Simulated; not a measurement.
# Debugging a many-body input for Sr2Nb2O7 (Cmc2_1)

A first try at the G0W0 gap of Sr2Nb2O7 (Cmc2_1), what the program said, and an input that works.

Method: G0W0 on LDA, plane waves, PAW.

## 1. The starting structure

It takes space group Cmc2_1 (No. 36, orthorhombic). The conventional cell has a = 3.933 Å, b = 26.726 Å, c = 5.683 Å, α = 90.00°, β = 90.00°, γ = 90.00°. Sr has 12 O at 2.54 to 2.98 Å nearest. Nearest to Sr lie 7 O at 2.44 to 3.03 Å. Nearest to Nb lie 6 O at 1.83 to 2.23 Å. Nb has 6 O at 1.84 to 2.19 Å nearest. Nearest to O lie 2 Nb at 1.95 to 2.07 Å and 2 Sr at 2.54 Å. Nearest to O lie 1 Nb at 1.83 Å and 3 Sr at 2.51 to 2.65 Å. Farther neighbours and most contacts between anions are not listed.

Geometry: measured cell, ions relaxed with LDA. The runs that relaxed it are not among those shown. The default PAW set here is soft_2. Its files were made with PBE.

## 2. First try

The input, input.yaml:

```yaml
crystal:
  lattice:
    - [1.9665, -13.363, 0.0]
    - [1.9665, 13.363, 0.0]
    - [0.0, 0.0, 5.683]
  atoms:
    - { symbol: Sr, position: [0.5521877735, 0.4478122265, 0.5350979701] }
    - { symbol: Sr, position: [0.4478122265, 0.5521877735, 0.0350979701] }
    - { symbol: Sr, position: [0.2884570159, 0.7115429841, 0.4875494494] }
    - { symbol: Sr, position: [0.7115429841, 0.2884570159, 0.9875494494] }
    - { symbol: Nb, position: [0.1606484813, 0.8393515187, 0.5150898079] }
    - { symbol: Nb, position: [0.8393515187, 0.1606484813, 0.0150898079] }
    - { symbol: Nb, position: [0.9434264842, 0.0565735158, 0.5349215033] }
    - { symbol: Nb, position: [0.0565735158, 0.9434264842, 0.0349215033] }
    - { symbol: O, position: [0.0935471133, 0.9064528867, 0.3315407553] }
    - { symbol: O, position: [0.9064528867, 0.0935471133, 0.8315407553] }
    - { symbol: O, position: [0.2020724294, 0.7979275706, 0.2582045411] }
    - { symbol: O, position: [0.7979275706, 0.2020724294, 0.7582045411] }
    - { symbol: O, position: [0.5473132226, 0.4526867774, 0.0581390819] }
    - { symbol: O, position: [0.4526867774, 0.5473132226, 0.5581390819] }
    - { symbol: O, position: [0.9940311537, 0.0059688463, 0.2826369759] }
    - { symbol: O, position: [0.0059688463, 0.9940311537, 0.7826369759] }
    - { symbol: O, position: [0.8925161746, 0.1074838254, 0.3171551388] }
    - { symbol: O, position: [0.1074838254, 0.8925161746, 0.8171551388] }
    - { symbol: O, position: [0.3501854685, 0.6498145315, 0.0412420124] }
    - { symbol: O, position: [0.6498145315, 0.3501854685, 0.5412420124] }
    - { symbol: O, position: [0.7875113644, 0.2124886356, 0.234822764] }
    - { symbol: O, position: [0.2124886356, 0.7875113644, 0.734822764] }
kpoints:
  mp_grid: { grid: [4, 4, 2] }
hamiltonian:
  xc: lda
scf:
  occupations: { method: fixed }
gw:
  n_empty_bands: 485
  ecut_chi: 10
  qp_bands: [v4, c4]
  qp_kpoints: band_edges
  screening: { model: contour_deformation }
```

The run is started by

```sh
$ dft run input.yaml --threads 24 --pin off --max-ram 82944MiB --backend cuda --events-out ev --progress --plain --runs-dir out --devices 1 --max-vram 78GiB
```

Numbers of over 12 decimals in the logs are rounded to 6 here.

Log:

```text
GPUs: using 1 of 1 available (devices: 1).
Engine: dft, aarch64-unknown-linux-gnu
Pseudopotentials: kind: paw
Pseudopotential: Sr, paw, valence charge 10, recommended cutoff 420 eV (normal), Sr.paw
Pseudopotential: Nb, paw, valence charge 13, recommended cutoff 420 eV (normal), Nb.paw
Pseudopotential: O, paw, valence charge 6, recommended cutoff 420 eV (normal), O.paw
Functional definition: SPW92
  exchange = slater_x
  correlation = pw_c
[...]
Crystal: 22 atoms, lattice volume = 298.680 Å³
Basis set: ecut = 420 eV, 5889 PW (Γ)
Bands: 110, of which v1, the nominal top of the filled ones, is band 88 counted from 1 (87 counted from 0)
Symmetry: 4 space group operations
Space group: Cmc21 (ITA 36), of the structure as read, at distance tolerance 6.7e-5 Å
k-points: 14 of 32
Non-local potential: Sr, projectors of the file, l = 0: 3, l = 1: 2, l = 2: 2
Non-local potential: Nb, projectors of the file, l = 0: 3, l = 1: 2, l = 2: 2, l = 3: 1
Non-local potential: O, projectors of the file, l = 0: 2, l = 1: 2, l = 2: 1
PAW form: soft (Blöchl's): semilocal exchange-correlation on the pseudo side does not see the compensation charge
PAW frozen core: Sr, regenerated for the run's functional, and the local potential with it (the file was generated under x = pbe(κ = 0.804, μ = 0.219515), c = pbe(β = 0.066725))
PAW frozen core: Nb, regenerated for the run's functional, and the local potential with it (the file was generated under x = pbe(κ = 0.804, μ = 0.219515), c = pbe(β = 0.066725))
PAW frozen core: O, regenerated for the run's functional, and the local potential with it (the file was generated under x = pbe(κ = 0.804, μ = 0.219515), c = pbe(β = 0.066725))
PAW one-centre angular grid: Sr, 110 points (default); XC on 64 Gauss nodes
PAW one-centre angular grid: Nb, 590 points (default); XC on 64 Gauss nodes
PAW one-centre angular grid: O, 110 points (default); XC on 64 Gauss nodes
Initial density: superposition of atomic densities (neutral atoms: chi_scale 0, normalization atom), corrected by the library's trained network
Initial wavefunctions: pseudopotential atomic-orbital guess
[...]
Functional: x = slater, c = lda
SCF iter   1: F=—  HF=-39353.000056 eV  |F-HF|=—  |Δ(HF+E_count)|=         —  Δρ=1.81e-2  dr2=1.01e0  ethr=1.77e-3  ⟨swp⟩=5.0  Hψ=6099  notcnv=0  defer=276
preconditioner: auto → Resta (q_TF=auto, 2.498 Å⁻¹)  ε∞=4.9  [insulator: Δε(μ)=2.431 eV  Ē_g=12.688 eV  n_scr=78 (ndim 8)  ℏωp=25.1 eV  f_vac=0.063  ε∞_Penn≈4.9]
SCF iter   2: F=—  HF=-39352.818269 eV  |F-HF|=—  |Δ(HF+E_count)|=   1.82e-1  Δρ=7.47e-3  dr2=1.34e-1  ethr=5.74e-4  ⟨swp⟩=2.1  Hψ=2437  notcnv=0  defer=274
SCF iter   3: F=—  HF=-39352.790860 eV  |F-HF|=—  |Δ(HF+E_count)|=   2.74e-2  Δρ=2.59e-3  dr2=1.88e-2  ethr=7.60e-5  ⟨swp⟩=2.0  Hψ=2201  notcnv=0  defer=280
SCF iter   4: F=—  HF=-39352.786490 eV  |F-HF|=—  |Δ(HF+E_count)|=   4.37e-3  Δρ=1.37e-3  dr2=5.20e-3  ethr=1.07e-5  ⟨swp⟩=2.8  Hψ=1965  notcnv=0  defer=280
SCF iter   5: F=—  HF=-39352.785456 eV  |F-HF|=—  |Δ(HF+E_count)|=   1.03e-3  Δρ=2.85e-4  dr2=2.65e-4  ethr=2.95e-6  ⟨swp⟩=2.0  Hψ=2200  notcnv=0  defer=280
SCF iter   6: F=—  HF=-39352.785454 eV  |F-HF|=—  |Δ(HF+E_count)|=   2.19e-6  Δρ=1.23e-4  dr2=6.75e-5  ethr=1.50e-7  ⟨swp⟩=2.1  Hψ=2417  notcnv=0  defer=271
[...]
SCF iter   9: F=—  HF=-39352.785446 eV  |F-HF|=—  |Δ(HF+E_count)|=   7.60e-8  Δρ=1.08e-5  dr2=4.02e-7  ethr=1.76e-9  ⟨swp⟩=2.0  Hψ=2021  notcnv=0  defer=239
SCF iter  10: F=—  HF=-39352.785446 eV  |F-HF|=—  |Δ(HF+E_count)|=   2.28e-8  Δρ=6.70e-6  dr2=1.41e-7  ethr=5.68e-11  ⟨swp⟩=15.4  Hψ=7922  notcnv=0
SCF iter  11: F=-39352.785446 eV  HF=-39352.785446 eV  |F-HF|=5.81e-9  |Δ(HF+E_count)|=   2.24e-9  Δρ=2.25e-6  dr2=1.81e-8  ethr=5.68e-11  ⟨swp⟩=2.0  Hψ=2828  notcnv=0
SCF 1 converged in 11 iterations: F = -39352.785446 eV  dr2 = 1.81e-8
[...]
NSCF: frozen V_eff on 14 k-points
[...]
SCF converged after 11 iterations
[...]
6    92     12.6719   -14.0741    -4.3582   -20.7575  0.8120    15.1165    14.9971  root ?
     7    85      7.8714   -25.6446     3.7855   -20.7719  0.8203     6.7670     6.7841  root
     7    86      7.8714   -25.6446     3.7855   -20.7719  0.8203     6.7670     6.7841  root
     7    87      8.0333   -25.7319     3.8198   -20.8714  0.8209     6.9773     6.9926  root
     7    88      8.0333   -25.7319     3.8198   -20.8714  0.8209     6.9773     6.9926  root
     7    89     12.4450   -14.5022    -4.0633   -20.8310  0.8184    14.8109    14.7105  root ?
     7    90     12.4450   -14.5022    -4.0633   -20.8310  0.8184    14.8109    14.7105  root ?
     7    91     12.7458   -14.8157    -4.3463   -21.4243  0.8078    15.1250    15.0082  root ?
     7    92     12.7458   -14.8157    -4.3463   -21.4243  0.8078    15.1250    15.0082  root ?
     8    85      7.6448   -25.7113     3.7663   -20.8118  0.8206     6.4924     6.5116  root
     8    86      7.6609   -25.5767     3.7686   -20.6880  0.8198     6.5219     6.5407  root
     8    87      7.7361   -25.5491     3.8074   -20.5700  0.8188     6.5428     6.5645  root
     8    88      8.0713   -25.7177     3.8513   -20.7506  0.8211     6.9373     6.9555  root
     8    89     11.5699   -13.6801    -3.7876   -19.6452  0.8269    13.8220    13.7474  root
     8    90     11.6242   -13.8692    -3.9013   -20.0113  0.8244    13.9490    13.8650  root
     8    91     11.8327   -14.1392    -3.9073   -20.2327  0.8217    14.1022    14.0189  root
     8    92     11.9438   -13.5328    -4.0521   -19.9232  0.8237    14.3820    14.2820  root
     9    85      7.5468   -25.4117     3.7984   -20.5160  0.8187     6.4314     6.4494  root
     9    86      7.5468   -25.4117     3.7984   -20.5160  0.8187     6.4314     6.4494  root
[...]
9    91     12.0335   -13.8549    -4.1017   -20.2626  0.8202    14.4425    14.3394  root ?
     9    92     12.0335   -13.8549    -4.1017   -20.2626  0.8202    14.4425    14.3394  root ?
[...]
13    88      7.6041   -25.4057     3.7957   -20.4805  0.8196     6.4555     6.4746  root
    13    89     11.0974   -13.9813    -3.6406   -19.8136  0.8284    13.3645    13.2890  root
    13    90     11.0974   -13.9813    -3.6406   -19.8136  0.8284    13.3645    13.2890  root
    13    91     11.7062   -13.9543    -3.8304   -19.9979  0.8245    14.0004    13.9194  root
    13    92     11.7062   -13.9543    -3.8304   -19.9979  0.8245    14.0004    13.9194  root
```

Wall time 37 s (1 × NVIDIA GB200 (shared by 2 runs) with 24 threads of Arm Neoverse V2, shared host); peak memory 2.9 GiB; 2.1 min of CPU time.

In the SCF lines HF is the Harris–Foulkes energy and dr2 the Hartree energy of the density residual, in eV; the loop may stop once dr2 is under the threshold and the program's other checks hold. Hψ counts applications of the Hamiltonian.

Q: What is the fault?

The run ended normally, though the input holds a fault or crude settings.

The fault: screening cutoff of 10 eV. Nearly all local fields and short-range correlation are left out.

It printed a gap of 5.91 eV, which is an artefact of the settings.

## 3. A better input

G0W0 replaces the xc potential by the self-energy, built once from these orbitals. Only a window of levels is corrected, while the sums run over the empty bands that the input names.

input.yaml, as its differences from that of step 2:

```diff
@@ -35,4 +35,4 @@
 gw:
-  n_empty_bands: 485
-  ecut_chi: 10
+  n_empty_bands: 414
+  ecut_chi: 72
   qp_bands: [v4, c4]
```

Log:

```text
GPUs: using 1 of 1 available (devices: 1).
[...]
Crystal: 22 atoms, lattice volume = 298.680 Å³
Basis set: ecut = 420 eV, 5889 PW (Γ)
Bands: 110, of which v1, the nominal top of the filled ones, is band 88 counted from 1 (87 counted from 0)
[... 1 set-up line as in the run before ...]
[...]
k-points: 14 of 32
[...]
SCF iter   1: F=—  HF=-39353.000056 eV  |F-HF|=—  |Δ(HF+E_count)|=         —  Δρ=1.81e-2  dr2=1.01e0  ethr=1.77e-3  ⟨swp⟩=5.0  Hψ=6099  notcnv=0  defer=276
[...]
SCF iter   6: F=—  HF=-39352.785454 eV  |F-HF|=—  |Δ(HF+E_count)|=   2.19e-6  Δρ=1.23e-4  dr2=6.75e-5  ethr=1.50e-7  ⟨swp⟩=2.1  Hψ=2417  notcnv=0  defer=271
[...]
SCF iter   9: F=—  HF=-39352.785446 eV  |F-HF|=—  |Δ(HF+E_count)|=   7.60e-8  Δρ=1.08e-5  dr2=4.02e-7  ethr=1.76e-9  ⟨swp⟩=2.0  Hψ=2021  notcnv=0  defer=239
[...]
NSCF: frozen V_eff on 14 k-points
[...]
SCF converged after 11 iterations
[...]
6    92     12.6719   -14.0741    -5.0000   -20.7575  0.7666    14.4111    14.3553  root
     7    85      7.8714   -25.6446     4.7375   -20.7719  0.7418     7.7358     7.7361  root
     7    86      7.8714   -25.6446     4.7375   -20.7719  0.7418     7.7358     7.7361  root
     7    87      8.0333   -25.7319     4.7636   -20.8714  0.7422     7.9363     7.9365  root
     7    88      8.0333   -25.7319     4.7636   -20.8714  0.7422     7.9363     7.9365  root
     7    89     12.4450   -14.5022    -4.6379   -20.8310  0.7730    14.1846    14.1359  root
     7    90     12.4450   -14.5022    -4.6379   -20.8310  0.7730    14.1846    14.1359  root
     7    91     12.7458   -14.8157    -4.9276   -21.4243  0.7596    14.4864    14.4268  root
[...]
13    89     11.0974   -13.9813    -4.2814   -19.8136  0.7836    12.6803    12.6483  root
    13    90     11.0974   -13.9813    -4.2814   -19.8136  0.7836    12.6803    12.6483  root
    13    91     11.7062   -13.9543    -4.4309   -19.9979  0.7804    13.3574    13.3189  root
    13    92     11.7062   -13.9543    -4.4309   -19.9979  0.7804    13.3574    13.3189  root
```

Wall time 45 s (1 × NVIDIA GB200 (shared by 2 runs) with 24 threads); peak memory 2.7 GiB; 2.1 min of CPU time.

This step gave:

```
bands summed                                 : 502
RPA ε∞ on this mesh (eigenvalues)            : 4.438, 4.908, 4.939
plane waves in the screening matrix          : 407
q-points in the mesh                         : 32
G0W0 gap on the mesh                         : 4.273 eV
k of the valence top                         : 0, -0.5, 0
k of the conduction bottom                   : 0, 0, 0
starting gap on the mesh                     : 2.652 eV
Z at the valence top                         : 0.7428
Z at the conduction bottom                   : 0.7904
least direct G0W0 gap on the computed points : 4.418 eV
```

The gap on the mesh goes from 2.65 eV to 4.27 eV, a correction of +1.62 eV. Between the two edge states, bare exchange in place of the xc potential would open the gap by 10.68 eV, and correlation takes back 9.05 eV.

## 4. Results

| Item | Value |
| --- | --- |
| first try | converged after 37 s |
| better run | G0W0 gap on the mesh 4.27 eV (4×4×2 mesh, 414 empty bands, screening to 72 eV) |

**Reading.** The second run differs in: empty bands and screening cutoff (eV). Bands and cutoff are finite, so the gap is not at the basis limit. The miss can reach some tenths of an eV and take either sign; the mesh is an error of its own. The 4×4×2 mesh is coarse for this cell (its supercell is 11 Å along the shortest edge). The RPA ε∞ on it, from the LDA start, is 4.44, 4.91 and 4.94; such meshes misread the long-range screening, most where the gap is narrow. The many-body steps are scalar-relativistic: spin-orbit coupling is not in them.

[Paths, hosts, dates, memory and timing lines, banners, echoed tables and standing remarks are left out of the program output.]

[Logs are printed without paths, hosts, clocks, repeated set-up lines and the standing remarks that a program may print on its own settings, such as how far it seeks lower states.]

[Runs of the session that timed out or met a known fault of the program may be left out.]

[Cells called generated may have been cut or substituted from an entry of the Crystallography Open Database or the Materials Project.]

[Hosts, paths, dates, database ids (printed as entryN), source tags and the programs' standing remarks are cut or masked in the printed files.]
